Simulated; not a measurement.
## H_i (bond centre, by P) in BP (F-43m), charge +1

How does the lattice of BP (F-43m) respond to H_i (bond centre, by P) at charge +1, and which states lie at the filling edge? The model is a cell of 54 host atoms with 1 H put in.

Calculated with an electronic-structure code; plane-wave PAW DFT, r2SCAN and HSE06; relaxation and single points of a defect supercell at fixed charge in a uniform background.

### 1. Starting point

The cell holds 55 atoms: 27 B, 27 P and 1 H. Cell: a = 9.623 Å, b = 9.623 Å, c = 9.623 Å, α = 60.0°, β = 60.0°, γ = 60.0°. It derives from BP (space group F-43m). Nearest the centre at fractional (0.292, 0.625, 0.625): H55 at 0.00 Å, B35 at 0.98 Å, P10 at 0.98 Å, P28 at 2.47 Å, P16 at 2.47 Å, P12 at 2.47 Å, B29 at 2.47 Å, B33 at 2.47 Å. The cell carries charge +1.

Structure file:

```xyz
55
Lattice="0.0000 6.8046 6.8046 6.8046 0.0000 6.8046 6.8046 6.8046 0.0000" Properties=species:S:1:pos:R:3 pbc="T T T"
B     0.0000    0.0000    0.0000
P     3.4023    3.4023    3.4023
B     2.2682    2.2682    0.0000
P     5.6705    5.6705    3.4023
B     4.5364    4.5364    0.0000
P     7.9386    7.9386    3.4023
B     2.2682    0.0000    2.2682
P     5.6705    3.4023    5.6705
B     4.5364    2.2682    2.2682
P     7.9386    5.6705    5.6705
B     6.8046    4.5364    2.2682
P    10.2068    7.9386    5.6705
B     4.5364    0.0000    4.5364
P     7.9386    3.4023    7.9386
B     6.8046    2.2682    4.5364
P    10.2068    5.6705    7.9386
B     9.0727    4.5364    4.5364
P    12.4750    7.9386    7.9386
B     0.0000    2.2682    2.2682
P     3.4023    5.6705    5.6705
B     2.2682    4.5364    2.2682
P     5.6705    7.9386    5.6705
B     4.5364    6.8046    2.2682
P     7.9386   10.2068    5.6705
B     2.2682    2.2682    4.5364
P     5.6705    5.6705    7.9386
B     4.5364    4.5364    4.5364
P     7.9386    7.9386    7.9386
B     6.8046    6.8046    4.5364
P    10.2068   10.2068    7.9386
B     4.5364    2.2682    6.8046
P     7.9386    5.6705   10.2068
B     6.8046    4.5364    6.8046
P    10.2068    7.9386   10.2068
B     9.0727    6.8046    6.8046
P    12.4750   10.2068   10.2068
B     0.0000    4.5364    4.5364
P     3.4023    7.9386    7.9386
B     2.2682    6.8046    4.5364
P     5.6705   10.2068    7.9386
B     4.5364    9.0727    4.5364
P     7.9386   12.4750    7.9386
B     2.2682    4.5364    6.8046
P     5.6705    7.9386   10.2068
B     4.5364    6.8046    6.8046
P     7.9386   10.2068   10.2068
B     6.8046    9.0727    6.8046
P    10.2068   12.4750   10.2068
B     4.5364    4.5364    9.0727
P     7.9386    7.9386   12.4750
B     6.8046    6.8046    9.0727
P    10.2068   10.2068   12.4750
B     9.0727    9.0727    9.0727
P    12.4750   12.4750   12.4750
H     8.5057    6.2375    6.2375
```

Known beforehand: the electronic dielectric constant, 9.31, and the static one, 9.42, computed on the host (DFPT, PBEsol, on the r2SCAN cell), and a cell off the functional's own equilibrium shifts the ionic part.

The cell's shortest repeat is 9.6 Å.

### 2. Relaxing the atoms, r2SCAN

Each atom starts 0.05 Å or so off its site in a random direction: a symmetric start keeps its symmetry, and would miss off-centre moves and Jahn–Teller distortions. Forces are taken on a 2×2×2 shifted mesh. The cell holds 1 electron fewer than the neutral one, with a uniform background that keeps it neutral on the whole.

Input file qp1.relax/input.yaml:

```yaml
crystal:
  lattice:
    - [0.0, 2.26818541, 2.26818541]
    - [2.26818541, 0.0, 2.26818541]
    - [2.26818541, 2.26818541, 0.0]
  atoms:
    - { symbol: B, position: [0.0, 0.0, 0.0] }
    - { symbol: P, position: [0.75, 0.75, 0.75] }
  supercell: [3, 3, 3]
  defects: [{ interstitial: { symbol: H, position: [0.291667, 0.625, 0.625] } }]
total_charge: 1
basis:
  ecutwfc: 500
  xc_grid: 2
hamiltonian:
  xc: r2scan
  pseudopotentials: { kind: paw, paw: { folder: soft_1 } }
kpoints:
  mp_grid: { grid: [2, 2, 2], shift: [0.5, 0.5, 0.5] }
scf:
  occupations: { method: fixed }
  max_iter: 80
output:
  forces: true
  charged_corrections:
    epsilon: 9.31
    static_epsilon: 9.42
    defect_position: [0.291667, 0.625, 0.625]
relax:
  f_tol: 0.02
  max_steps: 60
  random_displacement: { amplitude: 0.05, seed: 5829 }
checkpoint:
  write: "../qp1.relax.run"
  compress: false
  write_wavefunctions: true
  write_every: 100000
```

The run is started by

```sh
$ dft run input.yaml --threads 4 --pin off --max-ram 14131MiB --backend cpu --events-out ev --progress --plain --runs-dir out
```

Numbers of over 12 decimals in the logs are rounded to 6 here.

What it wrote:

```text
[... repeated set-up lines and file paths are left out, and long positions are rounded to six places ...]
Engine: dft, aarch64-unknown-linux-gnu
Pseudopotentials: kind: paw
Pseudopotential: B, paw, valence charge 3, recommended cutoff 500 eV (meta_gga), soft_1/B.paw
Pseudopotential: P, paw, valence charge 5, recommended cutoff 500 eV (meta_gga), soft_1/P.paw
Pseudopotential: H, paw, valence charge 1, recommended cutoff 500 eV (meta_gga), soft_1/H.paw
Functional definition: r2SCAN
  parameter k0 = 0.174
  parameter k1 = 0.065
  parameter a1 = 4.9479
  exchange = r2scan_x(k0 = k0, k1 = k1, a1 = a1)
  correlation = r2scan_c
Crystal: 55 atoms, lattice volume = 630.129 Å³
Basis set: ecut = 500 eV, 16049 PW (Γ), exchange–correlation on 144×144×144 points (8 copies of the dense FFT grid, shifted against one another)
Bands: 163, of which v1, the nominal top of the filled ones, is band 108 counted from 1 (107 counted from 0)
Symmetry: 1 space group operations
k-points: 4 of 8 (time reversal used)
Non-local potential: B, projectors of the file, l = 0: 2, l = 1: 2, l = 2: 1
Non-local potential: P, projectors of the file, l = 0: 2, l = 1: 2, l = 2: 1
Non-local potential: H, projectors of the file, l = 0: 2, l = 1: 1
PAW form: soft (Blöchl's): semilocal exchange-correlation on the pseudo side does not see the compensation charge
PAW frozen core: B, regenerated for the run's functional (the file was generated under x = pbe(κ = 0.804, μ = 0.219515), c = pbe(β = 0.066725))
PAW frozen core: P, regenerated for the run's functional (the file was generated under x = pbe(κ = 0.804, μ = 0.219515), c = pbe(β = 0.066725))
PAW one-centre angular grid: B, 302 points (default); XC on 223 of its mesh's 2233 points in the sphere
PAW one-centre angular grid: P, 302 points (default); XC on 160 Gauss nodes
PAW one-centre angular grid: H, 302 points (default); XC on 160 Gauss nodes
Initial density: superposition of atomic densities (chi_scale 0.1, normalization cell, long waves kept (reshape's long-wave potential 0.01 eV rms))
Initial wavefunctions: pseudopotential atomic-orbital guess
Functional: x = r2scan, c = r2scan; τ floored in thin density (d = 2e-4 eV/Å³)
SCF iter   1: F=—  HF=-24777.985221 eV  |F-HF|=—  |Δ(HF+E_count)|=         —  Δρ=9.02e-2  dr2=5.37e1  dr2_τ=5.96e0  ethr=3.10e-3  ⟨swp⟩=5.8  Hψ=2316  notcnv=0  defer=200
preconditioner: auto → Resta (q_TF=auto, 2.282 Å⁻¹)  ε∞=4.4  [insulator: Δε(μ)=2.157 eV  Ē_g=11.800 eV  n_scr=136 (ndim 8)  ℏωp=21.7 eV  f_vac=0.000  ε∞_Penn≈4.4]
SCF iter   2: F=—  HF=-24767.770945 eV  |F-HF|=—  |Δ(HF+E_count)|=    1.02e1  Δρ=4.51e-2  dr2=1.19e1  dr2_τ=2.80e-1  ethr=3.10e-3  ⟨swp⟩=3.0  Hψ=1161  notcnv=0  defer=208
SCF iter   3: F=—  HF=-24766.562025 eV  |F-HF|=—  |Δ(HF+E_count)|=    1.21e0  Δρ=8.51e-3  dr2=5.05e-1  dr2_τ=1.86e-2  ethr=3.10e-3  ⟨swp⟩=2.2  Hψ=921  notcnv=0  defer=201
SCF iter   4: F=—  HF=-24766.583338 eV  |F-HF|=—  |Δ(HF+E_count)|=   2.13e-2  Δρ=1.54e-3  dr2=1.02e-2  dr2_τ=7.51e-4  ethr=2.34e-4  ⟨swp⟩=3.8  Hψ=909  notcnv=0  defer=212
SCF iter   5: F=—  HF=-24766.588173 eV  |F-HF|=—  |Δ(HF+E_count)|=   4.83e-3  Δρ=2.52e-4  dr2=4.87e-4  dr2_τ=4.05e-5  ethr=4.71e-6  ⟨swp⟩=2.8  Hψ=911  notcnv=0  defer=212
SCF iter   6: F=—  HF=-24766.588015 eV  |F-HF|=—  |Δ(HF+E_count)|=   1.58e-4  Δρ=5.15e-5  dr2=1.70e-5  dr2_τ=1.01e-6  ethr=2.26e-7  ⟨swp⟩=2.8  Hψ=1224  notcnv=0  defer=212
SCF iter   7: F=-24766.588017 eV  HF=-24766.588017 eV  |F-HF|=1.82e-7  |Δ(HF+E_count)|=   2.79e-6  Δρ=7.85e-6  dr2=4.49e-7  dr2_τ=3.93e-8  ethr=4.63e-9  ⟨swp⟩=5.0  Hψ=2138  notcnv=0
SCF 1 converged in 7 iterations: F = -24766.588017 eV  dr2 = 4.49e-7
  greatest PAW one-centre occupation: 0.784 electrons in one spin orbital (limit 2), on the P atom at site 9 (counted from 0), in its partial waves of l = 0
relax step   1: F+E_penalty+E_count = -24766.58801729 eV  Δ(F+E_penalty+E_count) = +0.000e0 eV  max|allowed force component| = 1.901e1 eV/Å  Δτ_max = 0.0000 Å  (7 SCF iters, dr2 threshold 1.00e-5 eV, accepted)
[... the SCF cycles and remarks between the steps are left out from here to the last step ...]
relax step   2: F+E_penalty+E_count = -24771.75498530 eV  Δ(F+E_penalty+E_count) = -5.167e0 eV  max|allowed force component| = 7.268e0 eV/Å  Δτ_max = 0.1486 Å  (5 SCF iters, dr2 threshold 1.00e-4 eV, accepted)
relax step   3: F+E_penalty+E_count = -24773.53800564 eV  Δ(F+E_penalty+E_count) = -1.783e0 eV  max|allowed force component| = 2.793e0 eV/Å  Δτ_max = 0.1651 Å  (5 SCF iters, dr2 threshold 1.00e-4 eV, accepted)
relax step   4: F+E_penalty+E_count = -24773.88240131 eV  Δ(F+E_penalty+E_count) = -3.444e-1 eV  max|allowed force component| = 5.050e-1 eV/Å  Δτ_max = 0.2000 Å  (5 SCF iters, dr2 threshold 1.00e-4 eV, accepted)
relax step   5: F+E_penalty+E_count = -24773.95226608 eV  Δ(F+E_penalty+E_count) = -6.986e-2 eV  max|allowed force component| = 1.638e-1 eV/Å  Δτ_max = 0.2000 Å  (5 SCF iters, dr2 threshold 1.59e-5 eV, accepted)
relax step   6: F+E_penalty+E_count = -24773.96609580 eV  Δ(F+E_penalty+E_count) = -1.383e-2 eV  max|allowed force component| = 1.324e-1 eV/Å  Δτ_max = 0.1169 Å  (5 SCF iters, dr2 threshold 1.68e-6 eV, accepted)
relax step   7: F+E_penalty+E_count = -24773.97017366 eV  Δ(F+E_penalty+E_count) = -4.078e-3 eV  max|allowed force component| = 7.936e-2 eV/Å  Δτ_max = 0.0871 Å  (5 SCF iters, dr2 threshold 1.84e-6 eV, accepted)
relax step   8: F+E_penalty+E_count = -24773.97113652 eV  Δ(F+E_penalty+E_count) = -9.629e-4 eV  max|allowed force component| = 1.988e-2 eV/Å  Δτ_max = 0.0625 Å  (4 SCF iters, dr2 threshold 2.26e-6 eV, accepted)
relax step   9: F+E_penalty+E_count = -24773.97113666 eV  Δ(F+E_penalty+E_count) = -1.382e-7 eV  max|allowed force component| = 1.974e-2 eV/Å  Δτ_max = 0.0000 Å  (3 SCF iters, accepted)
relax step  10: F+E_penalty+E_count = -24773.97143075 eV  Δ(F+E_penalty+E_count) = -2.941e-4 eV  max|allowed force component| = 1.483e-2 eV/Å  Δτ_max = 0.0303 Å  (5 SCF iters, accepted)
relax step  11: F+E_penalty+E_count = -24773.97163824 eV  Δ(F+E_penalty+E_count) = -2.075e-4 eV  max|allowed force component| = 2.742e-2 eV/Å  Δτ_max = 0.0557 Å  (5 SCF iters, accepted)
relax step  12: F+E_penalty+E_count = -24773.97171483 eV  Δ(F+E_penalty+E_count) = -7.659e-5 eV  max|allowed force component| = 2.657e-2 eV/Å  Δτ_max = 0.0252 Å  (4 SCF iters, dr2 threshold 4.24e-7 eV, accepted)
relax step  13: F+E_penalty+E_count = -24773.97177592 eV  Δ(F+E_penalty+E_count) = -6.110e-5 eV  max|allowed force component| = 1.561e-2 eV/Å  Δτ_max = 0.0286 Å  (4 SCF iters, dr2 threshold 6.63e-7 eV, accepted)
iter 1 solved again at ethr=4.06e-11 eV; its pass at ethr=3.10e-3 eV (dr2=8.76e-8 eV) is discarded
SCF iter   1: F=—  HF=-24773.971776 eV  |F-HF|=—  |Δ(HF+E_count)|=         —  Δρ=4.90e-6  dr2=8.76e-8  dr2_τ=7.22e-9  ethr=4.06e-11  ⟨swp⟩=1.0  Hψ=1536  notcnv=0  defer=194
SCF iter   2: F=-24773.971776 eV  HF=-24773.971776 eV  |F-HF|=3.78e-8  |Δ(HF+E_count)|=   5.27e-8  Δρ=2.94e-6  dr2=3.14e-8  dr2_τ=1.50e-9  ethr=4.05e-11  ⟨swp⟩=3.8  Hψ=1572  notcnv=0
SCF 14 converged in 2 iterations: F = -24773.971776 eV  dr2 = 3.14e-8
relax step  14: F+E_penalty+E_count = -24773.97177593 eV  Δ(F+E_penalty+E_count) = -1.123e-8 eV  max|allowed force component| = 1.564e-2 eV/Å  Δτ_max = 0.0000 Å  (2 SCF iters, accepted)
NSCF: frozen V_eff on 4 k-points
the band table was solved once a step of the walk had ended and its energy, with any forces and stress, was formed, with the checks that follow a solve (3918 applications of the Hamiltonian). They found nothing against the state; [...]
iter 1 solved again at ethr=1.45e-11 eV; its pass at ethr=3.10e-3 eV (dr2=3.13e-8 eV) is discarded
SCF iter   1: F=—  HF=-24773.971776 eV  |F-HF|=—  |Δ(HF+E_count)|=         —  Δρ=2.94e-6  dr2=3.13e-8  dr2_τ=1.50e-9  ethr=1.45e-11  ⟨swp⟩=1.0  Hψ=1820  notcnv=0
SCF iter   2: F=-24773.971776 eV  HF=-24773.971776 eV  |F-HF|=1.54e-8  |Δ(HF+E_count)|=   2.60e-8  Δρ=1.81e-6  dr2=1.24e-8  dr2_τ=5.29e-10  ethr=1.45e-11  ⟨swp⟩=3.0  Hψ=1531  notcnv=0
SCF 15 converged in 2 iterations: F = -24773.971776 eV  dr2 = 1.24e-8
NSCF: frozen V_eff on 4 k-points
the band table was solved once a step of the walk had ended and its energy, with any forces and stress, was formed, with the checks that follow a solve (2447 applications of the Hamiltonian). They found nothing against the state; [...]
SCF converged after 2 iterations
Free energy (F): -24773.971776 eV
Harris-Foulkes:  -24773.971776 eV  (|F-HF|=1.54e-8)
Internal energy: -24773.971776 eV  (E = F + TS)
E sigma→0 (E₀):  -24773.971776 eV
Fermi energy:    8.985431 eV
--- Per-component energies (eV) ---
  E_band       = 507.664766
  E_kinetic    = 3264.214462
  E_local      = -1648.560098  (includes V_loc(G=0)·N_el)
  E_nonlocal   = 1048.122675
  E_hartree    = 465.981427
  E_xc         = -2742.173850
  E_vxc        = -2944.965490  (∫ρ·V_xc dr)
  E_paw        = -17432.182884  (= ΣΔE_a)
  E_vpaw       = -276.683112  (= ΣTr[D̂ρ^β])
  E_aug_tail   = -0.000074  (compensation charges beyond the density's cutoff)
  E_vtau       = 133.573548  (kinetic-family band-sum trace: ∫τ·v_τ [+ j·A + Jᵃ·Aᵃ] dr)
  E_ewald      = -7726.422753
  E_core_change = -2.950681  (= ΣΔE_core)
  E_smearing   = -0.000000  (= −TS)
  E_closure    = 0.000000  (closes the sum)
  E_deformation_potential = 16.295632  (in the stress; not in F)
  Σ components = -24773.971776   (vs F -24773.971776, Δ=0.00e0)
--- Forces (eV/Å), atoms counted from 1 ---
  atom   1  B     -0.00054215    -0.00075454    -0.00051012
  atom   2  P     -0.00146253    -0.00085157     0.00010522
  [... 7 atoms left out ...]
  atom  10  P      0.00066092     0.00149805    -0.00147772
  [... 1 atom left out ...]
  atom  12  P     -0.00206028    -0.00332387    -0.00120608
  [... 3 atoms left out ...]
  atom  16  P     -0.00217775     0.00050625    -0.00171029
  atom  17  B      0.00200503     0.00014658     0.00064982
  [... 10 atoms left out ...]
  atom  28  P     -0.00147596     0.00045920     0.00172248
  atom  29  B      0.00109781     0.00118324     0.00198917
  [... 3 atoms left out ...]
  atom  33  B      0.00043960     0.00199966     0.00132561
  [... 1 atom left out ...]
  atom  35  B     -0.01511002    -0.00530422    -0.00403888
  [... 11 atoms left out ...]
  atom  47  B      0.00130351    -0.00047945    -0.00004180
  [... 7 atoms left out ...]
  atom  55  H      0.01555964     0.00485656     0.00339411
  max |Σ_I F_I| component: 7.26e-3 eV/Å
--- Charged-cell corrections in eV (Makov–Payne, q = +1.000 e, ε = 9.420) ---
  F (periodic)     = -24773.971776  (uncorrected; the corrections below are reported, never added to it)
  E_corr1          = +0.257494  (monopole, q²α_M/2εL)
  F Makov-Payne    = -24773.714282  (F + E_corr1; no measured alignment; for a localised charge, not one spread in a band: unchecked)
  no potential alignment in this run, which stands beside a crystal: run the host's input off dft write-host-input, and read the two finished runs by dft place-levels (neither reads a slab, a wire or a sheet, whose cell leaves a vacuum)
--- Band table (eV) ---
  k-point 0: bands = ["-7.0127", "-6.0192", "-5.5634", "-5.2286", [... 155 left out ...] "15.6200", "15.7652", "15.7890", "16.4907"]
  k-point 1: bands = ["-6.7242", "-6.2679", "-5.9995", "-5.6113", [... 155 left out ...] "15.6856", "15.7278", "15.8461", "15.8844"]
  [... further k-points left out ...]
--- Relaxed structure (14 steps of the walk, 14 accepted, 0 SCFs on fresh bases) ---
  F+E_penalty+E_count = -24773.97177593 eV   max|allowed force component| = 1.564e-2 eV/Å
  atoms:
    - { symbol: B, position: [-0.001479, 0.001067, -0.000318] }
    - { symbol: P, position: [0.248047, 0.250009, 0.248686] }
    [... 7 atoms left out ...]
    - { symbol: P, position: [0.235624, 0.571974, 0.570598] }
    [... 1 atom left out ...]
    - { symbol: P, position: [0.247632, 0.582777, 0.921019] }
    [... 3 atoms left out ...]
    - { symbol: P, position: [0.247648, 0.922518, 0.581504] }
    - { symbol: B, position: [-0.005516, 0.670416, 0.668982] }
    [... 10 atoms left out ...]
    - { symbol: P, position: [0.591539, 0.585155, 0.583802] }
    - { symbol: B, position: [0.331032, 0.328038, 0.666343] }
    [... 3 atoms left out ...]
    - { symbol: B, position: [0.330957, 0.667647, 0.326524] }
    [... 1 atom left out ...]
    - { symbol: B, position: [0.343542, 0.679978, 0.678563] }
    [... 11 atoms left out ...]
    - { symbol: B, position: [0.664279, 0.335244, 0.667376] }
    [... 7 atoms left out ...]
    - { symbol: H, position: [0.358660, 0.599770, 0.595331] }
```

Run time: 4.8 min. Hardware: 4 threads of Arm Neoverse V1, shared host; peak memory 3 GiB.

Relaxation path:

| step | energy less that of the first step (eV) | largest force component (eV/Å) |
| --- | --- | --- |
| 1 | 0.0000 | 19.0074 |
| 2 | -5.1670 | 7.2682 |
| 3 | -6.9500 | 2.7928 |
| 4 | -7.2944 | 0.5050 |
| 5 | -7.3642 | 0.1638 |
| 6 | -7.3781 | 0.1324 |
| 7 | -7.3822 | 0.0794 |
| 8 | -7.3831 | 0.0199 |
| 9 | -7.3831 | 0.0197 |
| 10 | -7.3834 | 0.0148 |
| 11 | -7.3836 | 0.0274 |
| 12 | -7.3837 | 0.0266 |
| 13 | -7.3838 | 0.0156 |
| 14 | -7.3838 | 0.0156 |

The atoms that moved most (Å, from the sites as typed, ahead of the random displacement, the mean shift of all atoms taken out):

| atom | dx | dy | dz | length |
| --- | --- | --- | --- | --- |
| H55 | -0.371 | 0.262 | 0.282 | 0.535 |
| P10 | -0.161 | -0.177 | -0.177 | 0.298 |
| B35 | 0.174 | 0.158 | 0.158 | 0.283 |
| P28 | 0.018 | 0.067 | 0.066 | 0.096 |
| B33 | -0.037 | -0.055 | -0.011 | 0.067 |
| B29 | -0.036 | -0.010 | -0.054 | 0.065 |
| B53 | 0.036 | 0.037 | 0.037 | 0.064 |
| B17 | 0.044 | -0.014 | -0.014 | 0.048 |

The largest force component ends at 0.0156 eV/Å, within the tolerance of 0.02 eV/Å. The energy fell by 7.38 eV, counted from the randomly displaced start.

Neighbours of H55 at the end:

| atom | distance (Å) |
| --- | --- |
| B35 | 1.284 |
| P10 | 1.481 |
| P28 | 2.123 |
| B33 | 2.453 |
| B29 | 2.470 |
| P16 | 2.686 |
| P12 | 2.703 |
| B51 | 2.881 |
| B47 | 2.898 |

(Continued in part 2 of 2.)

[Logs are printed without paths, hosts, clocks, repeated set-up lines and the standing remarks that a program may print on its own settings, such as how far it seeks lower states.]

[Hosts, paths, dates, database ids (printed as entryN), source tags and the programs' standing remarks are cut or masked in the printed files.]

[A defect's name tells the site on which it was built; relaxed atoms can leave that site.]

[For some hosts the program warned that the k-mesh of the response run may be too coarse for force constants and the static dielectric constant; such warnings are not shown here.]
